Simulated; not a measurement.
## Tuning the hybrid under G0W0: Cs2CoAgF6 (Fm-3m)

Aim: G0W0 for Cs2CoAgF6 (Fm-3m) as the exact-exchange fraction of the start is raised.

Program: an electronic-structure code. Level of theory: G0W0 on a series of starts, plane waves, PAW. Results are calculated unless marked as measured.

In doubt: one-shot GW on d or f shells is unsure, so the values of those runs are not to be relied on.

### Step 1. Starting point

It takes space group Fm-3m (No. 225, cubic). Conventional cell: a = 8.946 Å, b = 8.946 Å, c = 8.946 Å, α = 90.00°, β = 90.00°, γ = 90.00°. Nearest to Cs lie 12 F at 3.18 Å. Nearest to Co lie 6 F at 1.90 Å. Nearest to Ag lie 6 F at 2.57 Å. Nearest to F lie 1 Co at 1.90 Å and 1 Ag at 2.57 Å and 4 Cs at 3.18 Å. Farther neighbours and most contacts between anions are not listed.

The cell is the Materials Project's (PBE, PBE+U or r2SCAN) relaxed one; the ions were relaxed with PBE or PBE+U in the database cell. Spin-orbit coupling is left out unless a step names it.

### Step 2. Start PBE

G0W0 replaces the xc potential by the self-energy, built once from these orbitals. Only a window of levels is corrected, while the sums run over the empty bands that the input names. This step takes PAW set soft_1 files.

This step: G0W0 on PBE, plane waves, PAW; PAW set soft_1.

The input, input.yaml:

```yaml
crystal:
  lattice:
    - [0.0, 4.4729692616, 4.4729692616]
    - [4.4729692616, 0.0, 4.4729692616]
    - [4.4729692616, 4.4729692616, 0.0]
  atoms:
    - { symbol: Cs, position: [0.25, 0.25, 0.25] }
    - { symbol: Cs, position: [0.75, 0.75, 0.75] }
    - { symbol: Co, position: [0.0, 0.0, 0.0] }
    - { symbol: Ag, position: [0.5, 0.5, 0.5] }
    - { symbol: F, position: [0.212751416, 0.212751416, 0.787248584] }
    - { symbol: F, position: [0.212751416, 0.787248584, 0.787248584] }
    - { symbol: F, position: [0.787248584, 0.787248584, 0.212751416] }
    - { symbol: F, position: [0.212751416, 0.787248584, 0.212751416] }
    - { symbol: F, position: [0.787248584, 0.212751416, 0.787248584] }
    - { symbol: F, position: [0.787248584, 0.212751416, 0.212751416] }
kpoints:
  mp_grid: { grid: [2, 2, 2] }
hamiltonian:
  xc: pbe
  pseudopotentials: { kind: paw, paw: { folder: soft_1 } }
scf:
  occupations: { method: fixed }
gw:
  n_empty_bands: 746
  ecut_chi: 150.0
  qp_bands: [v3, c3]
  qp_kpoints: band_edges
  screening: { model: contour_deformation }
```

The run is started by

```sh
> dft run input.yaml --threads 2 --pin off --max-ram 92160MiB --backend cuda --events-out ev --progress --plain --runs-dir out --devices 1 --max-vram 13GiB
```

Numbers of over 12 decimals in the logs are rounded to 6 here.

Log:

```text
GPUs: using 1 of 1 available (devices: 1).
Engine: dft, x86_64-unknown-linux-gnu
Pseudopotentials: kind: paw
Pseudopotential: Cs, paw, valence charge 9, recommended cutoff 420 eV (normal), soft_1/Cs.paw
Pseudopotential: Co, paw, valence charge 17, recommended cutoff 420 eV (normal), soft_1/Co.paw
Pseudopotential: Ag, paw, valence charge 19, recommended cutoff 420 eV (normal), soft_1/Ag.paw
Pseudopotential: F, paw, valence charge 7, recommended cutoff 420 eV (normal), soft_1/F.paw
Functional definition: PBE
  parameter kappa = 0.804
  parameter beta = 0.066725
  exchange = pbe_x(kappa = kappa, mu = beta*pi^2/3)
  correlation = pbe_c(beta = beta)
device memory: the entry about to start is reckoned to put 2.8 GiB on a device that reports 35.6 GiB free (of which the cap on the GPU budget leaves the run 13.0 GiB)
GPU FFT provider: cuFFT
GPU libraries: cuBLAS 13.8.2, cuFFT 12.4.0, cuSOLVER 12.3.4
Crystal: 10 atoms, lattice volume = 178.985 Å³
Basis set: ecut = 420 eV, 3479 PW (Γ)
Bands: 58, of which v1, the nominal top of the filled ones, is band 48 counted from 1 (47 counted from 0)
Symmetry: 48 space group operations
Space group: Fm-3m (ITA 225), of the structure as read, at distance tolerance 5.6e-5 Å
k-points: 3 of 8
Non-local potential: Cs, projectors of the file, l = 0: 3, l = 1: 2, l = 2: 2, l = 3: 2
Non-local potential: Co, projectors of the file, l = 0: 3, l = 1: 2, l = 2: 3, l = 3: 1
Non-local potential: Ag, projectors of the file, l = 0: 3, l = 1: 2, l = 2: 2, l = 3: 1
Non-local potential: F, projectors of the file, l = 0: 2, l = 1: 2, l = 2: 1
PAW form: soft (Blöchl's): semilocal exchange-correlation on the pseudo side does not see the compensation charge
PAW one-centre angular grid: Cs, 194 points (default); XC on 64 Gauss nodes
PAW one-centre angular grid: Co, 590 points (default); XC on 64 Gauss nodes
PAW one-centre angular grid: Ag, 590 points (default); XC on 64 Gauss nodes
PAW one-centre angular grid: F, 110 points (default); XC on 64 Gauss nodes
Initial density: superposition of atomic densities (chi_scale 0.1, normalization cell, long waves kept (reshape's long-wave potential 0.01 eV rms))
Initial wavefunctions: pseudopotential atomic-orbital guess
GPU buffer pool allocated for 91125 grid points (all kernels)
GPU transforms: local potential and band sums: pruned to the plane-wave sphere, on 45×45×45
Functional: x = pbe(κ = 0.804, μ = 0.219515), c = pbe(β = 0.066725)
SCF iter   1: F=—  HF=-28937.254029 eV  |F-HF|=—  |Δ(HF+E_count)|=         —  Δρ=3.34e-1  dr2=1.62e2  ethr=3.10e-3  ⟨swp⟩=5.0  Hψ=550  notcnv=0  defer=20
preconditioner: auto → Resta (q_TF=auto, 2.459 Å⁻¹)  ε∞=5.0  [insulator: Δε(μ)=0.235 eV  Ē_g=12.372 eV  n_scr=58 (ndim 8)  ℏωp=24.8 eV  f_vac=0.014  ε∞_Penn≈5.0]
SCF iter   2: F=—  HF=-28963.262687 eV  |F-HF|=—  |Δ(HF+E_count)|=    2.60e1  Δρ=5.77e-1  dr2=5.86e2  ethr=3.10e-3  ⟨swp⟩=5.0  Hψ=533  notcnv=0  defer=17  recentre
SCF iter   3: F=—  HF=-28914.567069 eV  |F-HF|=—  |Δ(HF+E_count)|=    4.87e1  Δρ=7.84e-2  dr2=9.29e0  ethr=3.10e-3  ⟨swp⟩=3.0  Hψ=509  notcnv=0  defer=22
SCF iter   4: F=—  HF=-28913.239306 eV  |F-HF|=—  |Δ(HF+E_count)|=    1.33e0  Δρ=3.44e-2  dr2=1.48e0  ethr=3.10e-3  ⟨swp⟩=2.0  Hψ=249  notcnv=0  defer=24
SCF iter   5: F=—  HF=-28912.999620 eV  |F-HF|=—  |Δ(HF+E_count)|=   2.40e-1  Δρ=1.68e-2  dr2=3.94e-1  ethr=1.54e-3  ⟨swp⟩=2.0  Hψ=301  notcnv=0  defer=24
SCF iter   6: F=—  HF=-28912.980255 eV  |F-HF|=—  |Δ(HF+E_count)|=   1.94e-2  Δρ=8.64e-3  dr2=1.28e-1  ethr=4.11e-4  ⟨swp⟩=2.0  Hψ=207  notcnv=0  defer=24
SCF iter   7: F=—  HF=-28912.969056 eV  |F-HF|=—  |Δ(HF+E_count)|=   1.12e-2  Δρ=2.11e-3  dr2=1.29e-2  ethr=1.33e-4  ⟨swp⟩=2.0  Hψ=187  notcnv=0  defer=24
SCF iter   8: F=—  HF=-28912.966948 eV  |F-HF|=—  |Δ(HF+E_count)|=   2.11e-3  Δρ=1.13e-3  dr2=2.61e-3  ethr=1.35e-5  ⟨swp⟩=2.0  Hψ=231  notcnv=0  defer=24
[...]
SCF 1 converged in 13 iterations: F = -28912.966120 eV  dr2 = 5.82e-8
[...]
device memory: the entry about to start is reckoned to put 3.4 GiB on a device that reports 35.5 GiB free (of which the cap on the GPU budget leaves the run 13.0 GiB)
NSCF: frozen V_eff on 3 k-points
[...]
device memory: the entry about to start is reckoned to put 4.4 GiB on a device that reports 35.6 GiB free (of which the cap on the GPU budget leaves the run 13.0 GiB)
NSCF: frozen V_eff on 3 k-points
G₀W₀ screening: q 1/3
[... further progress lines ...]
device memory: the entry about to start is reckoned to put 1.2 GiB on a device that reports 35.5 GiB free (of which the cap on the GPU budget leaves the run 13.0 GiB)
NSCF: frozen V_eff on 1 k-points
device memory: the entry about to start is reckoned to put 1.2 GiB on a device that reports 35.5 GiB free (of which the cap on the GPU budget leaves the run 13.0 GiB)
NSCF: frozen V_eff on 1 k-points
SCF converged after 13 iterations
Free energy (F): -28912.966120 eV
Harris-Foulkes:  -28912.966120 eV  (|F-HF|=2.42e-8)
Internal energy: -28912.966120 eV  (E = F + TS)
E sigma→0 (E₀):  -28912.966120 eV
Fermi energy:    5.509118 eV
--- Per-component energies (eV) ---
  E_band       = -1078.890986
  E_kinetic    = 2227.280593
  E_local      = -12633.847145  (includes V_loc(G=0)·N_el)
  E_nonlocal   = 1035.742058
  E_hartree    = 5488.395610
  E_xc         = -1069.418485
  E_vxc        = -1183.367540  (∫ρ·V_xc dr)
  E_paw        = -16875.839742  (= ΣΔE_a)
  E_vpaw       = -1501.490800  (= ΣTr[D̂ρ^β])
  E_aug_tail   = 0.004478  (compensation charges beyond the density's cutoff)
  E_ewald      = -7085.283487
  E_smearing   = -0.000000  (= −TS)
  E_closure    = 0.000000  (closes the sum)
  Σ components = -28912.966120   (vs F -28912.966120, Δ=0.00e0)
--- Band table (eV) ---
  k-point 0: bands = [... 44 lower, 3.5984, 5.5091, 5.5091, 5.5091, 7.2117, 7.2117, 7.8805, 11.5564, ... 6 higher]
  k-point 1: bands = [... 44 lower, 4.0302, 5.4297, 5.4722, 5.4722, 6.9256, 6.9256, 8.6933, 11.8203, ... 6 higher]
  k-point 2: bands = [... 44 lower, 3.6783, 5.4333, 5.4855, 5.4855, 6.3504, 7.2159, 9.3640, 11.5607, ... 6 higher]
--- G₀W₀: contour deformation, 8 samples at zero and on the imaginary axis and 1 off it, 8 q-points, 746 empty bands' worth ---
  eigenvalues of the whole cell's RPA ε∞ on this k-mesh (on a slab, of 1 + 4πα/V) = 3.1634, 3.1634, 3.1634; static W/v taken at q = 0 is 0.316119
  bands read: the sum over 794 bands ends inside a degenerate multiplet in 1 slot, whose members it reads at an even weight; the widest, k=0: bands 794 to 795 (counted from 1) at 1/2 each
  gw.qp_kpoints: band_edges: 3 of 3 stored k-points solved, in 1 pass; an edge of the gap read off the rows below is read off those points alone
  `?` marks the rows in doubt; gw_qp.tsv's column doubts and the gw_qp event give each row's grounds
    ik  band        ε_KS         Σx   Σc(E_QP)       V_xc       Z   E_QP_lin       E_QP  E_QP is
     0    46      5.5091   -41.8539     8.5317   -32.7430  0.6351     4.9063     4.9300  root
     0    47      5.5091   -41.8539     8.5317   -32.7430  0.6351     4.9063     4.9300  root
     0    48      5.5091   -41.8539     8.5317   -32.7430  0.6351     4.9063     4.9300  root
     0    49      7.2117   -24.7632    -6.4286   -32.7324  0.6527     8.9081     8.7523  root ?
     0    50      7.2117   -24.7632    -6.4286   -32.7324  0.6527     8.9081     8.7523  root ?
     0    51      7.8805    -7.6208    -4.2591   -12.6427  0.7946     8.6594     8.6432  root
     1    46      5.4297   -41.9900     8.6758   -32.7757  0.6267     4.8677     4.8911  root
     1    47      5.4722   -41.9550     8.6260   -32.7723  0.6306     4.8924     4.9155  root
     1    48      5.4722   -41.9550     8.6260   -32.7723  0.6306     4.8924     4.9155  root
     1    49      6.9256   -23.5620    -6.8050   -31.9931  0.6571     8.6898     8.5517  root ?
     1    50      6.9256   -23.5620    -6.8050   -31.9931  0.6571     8.6898     8.5517  root ?
     1    51      8.6933    -9.1582    -4.3229   -14.2892  0.7588     9.5299     9.5014  root
     2    46      5.4333   -41.9381     8.6262   -32.7606  0.6285     4.8577     4.8820  root
     2    47      5.4855   -42.1477     8.6712   -32.9229  0.6304     4.9095     4.9319  root
     2    48      5.4855   -42.1477     8.6712   -32.9229  0.6304     4.9095     4.9319  root
     2    49      6.3504   -19.7110    -6.3404   -27.5837  0.6951     7.9707     7.8828  root
     2    50      7.2159   -24.7895    -6.4427   -32.7748  0.6524     8.9160     8.7585  root ?
     2    51      9.3640   -13.0444    -4.9849   -19.2627  0.6439    10.3226    10.5974  root ?
```

Run time: 16 s. Hardware: 1 × NVIDIA H100 80GB HBM3 (shared by 6 runs) with 2 threads of AMD EPYC 7R13 (Zen 3), shared host; peak memory 1.6 GiB; 15 s of CPU time.

Reading the cycles: dr2 is the Hartree energy of the density residual (eV), the measure of convergence; HF is the Harris–Foulkes estimate of the energy, which meets the free energy F at convergence.

Numbers from this step:

* bands summed: 794
* RPA ε∞ on this mesh (eigenvalues): 3.163, 3.163, 3.163
* plane waves in the screening matrix: 725
* q-points in the mesh: 8
* G0W0 gap on the mesh: 2.951 eV
* k of the valence top: 0, -0.5, -0.5
* k of the conduction bottom: 0, -0.5, -0.5
* starting gap on the mesh: 0.8413 eV
* Z at the valence top: 0.6304
* Z at the conduction bottom: 0.6951
* least direct G0W0 gap on the computed points: 2.951 eV

The gap on the mesh goes from 0.84 eV to 2.95 eV, a correction of +2.11 eV, though a band edge has moved to another state.

### Step 3. Start PBE with 10 % exact exchange

The share of exact exchange in the start is moved, to follow start and result together. These starts are built on PBE, whatever the semilocal base run was.

This step: G0W0 on PBE with a share 0.1 of exact exchange, plane waves, PAW; PAW set soft_1.

Changes to input.yaml since step 2:

```diff
@@ -19,3 +19,3 @@
 hamiltonian:
-  xc: pbe
+  xc: { exchange: pbe, correlation: pbe, exx: { coeff: 0.1 } }
   pseudopotentials: { kind: paw, paw: { folder: soft_1 } }
```

Log:

```text
GPUs: using 1 of 1 available (devices: 1).
[...]
davidson cushion auto → on  (no smearing: the cushion is to keep the highest requested band from converging to the state above it; pin scf.eigensolver.cushion to override)
[...]
GPU FFT provider: cuFFT
GPU libraries: cuBLAS 13.8.2, cuFFT 12.4.0, cuSOLVER 12.3.4
Crystal: 10 atoms, lattice volume = 178.985 Å³
Basis set: ecut = 420 eV, 3479 PW (Γ)
Bands: 58, of which v1, the nominal top of the filled ones, is band 48 counted from 1 (47 counted from 0)
Symmetry: 48 space group operations
[...]
k-points: 3 of 8
[...]
GPU buffer pool allocated for 91125 grid points (all kernels)
[...]
SCF iter   1: F=—  HF=-28937.093538 eV  |F-HF|=—  |Δ(HF+E_count)|=         —  Δρ=3.34e-1  dr2=1.62e2  ethr=1.00e-1  ⟨swp⟩=7.7  Hψ=601  notcnv=0
[...]
0    46      4.1610   -41.3552     7.6945   -33.3493  0.7025     3.8472     3.8497  root
     0    47      4.1610   -41.3552     7.6945   -33.3493  0.7025     3.8472     3.8497  root
     0    48      4.1610   -41.3552     7.6945   -33.3493  0.7025     3.8472     3.8497  root
     0    49      7.6244   -24.2102    -6.2765   -32.0376  0.7049     9.2485     9.1753  root
     0    50      7.6244   -24.2102    -6.2765   -32.0376  0.7049     9.2485     9.1753  root
     0    51      8.3076    -7.3508    -3.9920   -12.0148  0.8335     8.9857     8.9796  root
     1    46      4.0342   -41.8233     7.9560   -33.6271  0.6934     3.7925     3.7940  root
     1    47      4.0945   -41.6313     7.8675   -33.4969  0.6970     3.8256     3.8275  root
[...]
2    48      4.0995   -41.8620     7.9299   -33.6758  0.6958     3.8414     3.8431  root
     2    49      6.7633   -19.2437    -6.1098   -26.7844  0.7425     8.2369     8.1941  root
     2    50      7.6298   -24.2457    -6.2881   -32.0873  0.7044     9.2569     9.1832  root
     2    51      9.8730   -12.7556    -4.8483   -18.5636  0.7470    10.8778    10.8327  root
[key lines of the parts left out:]
Free energy (F): -28916.623783 eV
Fermi energy:    4.161041 eV
```

Wall time 35 s (1 × NVIDIA H100 80GB HBM3 (shared by 6 runs) with 2 threads); peak memory 1.7 GiB; 45 s of CPU time.

This step gave:

```
bands summed                                 : 794
RPA ε∞ on this mesh (eigenvalues)            : 2.683, 2.683, 2.683
plane waves in the screening matrix          : 725
q-points in the mesh                         : 8
G0W0 gap on the mesh                         : 4.344 eV
k of the valence top                         : 0, 0, 0
k of the conduction bottom                   : 0, -0.5, -0.5
starting gap on the mesh                     : 2.602 eV
Z at the valence top                         : 0.7025
Z at the conduction bottom                   : 0.7425
least direct G0W0 gap on the computed points : 4.351 eV
```

Against the run with 2×2×2 mesh, 746 empty bands, screening to 150 eV, PAW set soft_1 files on PBE, the gap moves by +1.39 eV, while the start moved by +1.76 eV.

### Step 4. Start PBE with 40 % exact exchange

This step: G0W0 on PBE with a share 0.4 of exact exchange, plane waves, PAW; PAW set soft_1.

Changes to input.yaml since step 3:

```diff
@@ -19,3 +19,3 @@
 hamiltonian:
-  xc: { exchange: pbe, correlation: pbe, exx: { coeff: 0.1 } }
+  xc: { exchange: pbe, correlation: pbe, exx: { coeff: 0.4 } }
   pseudopotentials: { kind: paw, paw: { folder: soft_1 } }
```

Log:

```text
GPUs: using 1 of 1 available (devices: 1).
[...]
GPU FFT provider: cuFFT
GPU libraries: cuBLAS 13.8.2, cuFFT 12.4.0, cuSOLVER 12.3.4
Crystal: 10 atoms, lattice volume = 178.985 Å³
Basis set: ecut = 420 eV, 3479 PW (Γ)
Bands: 58, of which v1, the nominal top of the filled ones, is band 48 counted from 1 (47 counted from 0)
Symmetry: 48 space group operations
[...]
k-points: 3 of 8
[...]
1    46      0.5440   -35.1099     3.6626   -31.5073  0.8454     0.6040     0.6040  root
     1    47      1.2374   -35.4387     3.7070   -31.9307  0.8450     1.4361     1.4364  root
[...]
2    48      0.8782   -35.6720     3.4257   -32.3700  0.8444     1.0018     1.0020  root
     2    49      8.2769   -17.5086    -5.5078   -23.5155  0.8210     8.7779     8.7760  root
     2    50      9.1838   -22.6967    -5.9588   -29.3380  0.7897     9.8707     9.8663  root
     2    51     11.4038   -12.3979    -4.1730   -16.9606  0.8427    11.7947    11.7935  root
[key lines of the parts left out:]
Free energy (F): -28928.629970 eV
Fermi energy:    1.237379 eV
```

The job ended after 40 s (1 × NVIDIA H100 80GB HBM3 (shared by 6 runs) with 2 threads; peak memory 1.7 GiB).

Numbers from this step:

- bands summed: 794
- RPA ε∞ on this mesh (eigenvalues): 2.065, 2.065, 2.065
- plane waves in the screening matrix: 725
- G0W0 gap on the mesh: 7.340 eV
- k of the valence top: 0, 0, -0.5
- k of the conduction bottom: 0, -0.5, -0.5
- starting gap on the mesh: 7.040 eV
- least direct G0W0 gap on the computed points: 7.774 eV

Against the run with 2×2×2 mesh, 746 empty bands, screening to 150 eV, PAW set soft_1 files on PBE with 10 % exact exchange, the gap moves by +3.00 eV, while the start moved by +4.44 eV.

### Step 5. Start PBE with 60 % exact exchange

This step: G0W0 on PBE with a share 0.6 of exact exchange, plane waves, PAW; PAW set soft_1.

Changes to input.yaml since step 4:

```diff
@@ -19,3 +19,3 @@
 hamiltonian:
-  xc: { exchange: pbe, correlation: pbe, exx: { coeff: 0.4 } }
+  xc: { exchange: pbe, correlation: pbe, exx: { coeff: 0.6 } }
   pseudopotentials: { kind: paw, paw: { folder: soft_1 } }
```

Log:

```text
GPUs: using 1 of 1 available (devices: 1).
[...]
GPU FFT provider: cuFFT
GPU libraries: cuBLAS 13.8.2, cuFFT 12.4.0, cuSOLVER 12.3.4
Crystal: 10 atoms, lattice volume = 178.985 Å³
Basis set: ecut = 420 eV, 3479 PW (Γ)
Bands: 58, of which v1, the nominal top of the filled ones, is band 48 counted from 1 (47 counted from 0)
Symmetry: 48 space group operations
[...]
k-points: 3 of 8
[...]
1    46     -0.9702   -35.2653     3.1458   -33.3903  0.8754     0.2942     0.3006  root
     1    47     -0.2828   -35.5976     3.2520   -33.7406  0.8736     1.1049     1.1122  root
[...]
2    48     -0.5924   -35.8471     3.0436   -34.1152  0.8744     0.7126     0.7192  root
     2    49      9.5006   -15.8766    -5.0075   -20.4791  0.8581     9.0962     9.0955  root
     2    50     10.5055   -21.7234    -5.6506   -27.0472  0.8272    10.1794    10.1788  root
     2    51     12.4616   -12.7237    -3.9818   -16.4420  0.8693    12.1985    12.1981  root
[key lines of the parts left out:]
Free energy (F): -28937.404593 eV
Fermi energy:    -0.282810 eV
```

Run time: 51 s. Hardware: 1 × NVIDIA H100 80GB HBM3 (shared by 6 runs) with 2 threads; peak memory 1.7 GiB.

This step gave:

```yaml
bands_summed: 794
rpa_eps_infinity_on_this_mesh_eigenvalues: 1.871, 1.871, 1.871
plane_waves_in_the_screening_matrix: 725
g0w0_gap_on_the_mesh: 7.983 eV
k_of_the_valence_top: 0, 0, -0.5
k_of_the_conduction_bottom: 0, -0.5, -0.5
starting_gap_on_the_mesh: 9.783 eV
least_direct_g0w0_gap_on_the_computed_points: 8.376 eV
```

Against the run with 2×2×2 mesh, 746 empty bands, screening to 150 eV, PAW set soft_1 files on PBE with 40 % exact exchange, the gap moves by +0.64 eV, while the start moved by +2.74 eV.

(Continued in part 2 of 2.)

[Paths, hosts, dates, memory and timing lines, banners, echoed tables and standing remarks are left out of the program output.]

[Logs are printed without paths, hosts, clocks, repeated set-up lines and the standing remarks that a program may print on its own settings, such as how far it seeks lower states.]

[Runs of the session that timed out or met a known fault of the program may be left out.]

[Cells called generated may have been cut or substituted from an entry of the Crystallography Open Database or the Materials Project.]

[Hosts, paths, dates, database ids (printed as entryN), source tags and the programs' standing remarks are cut or masked in the printed files.]
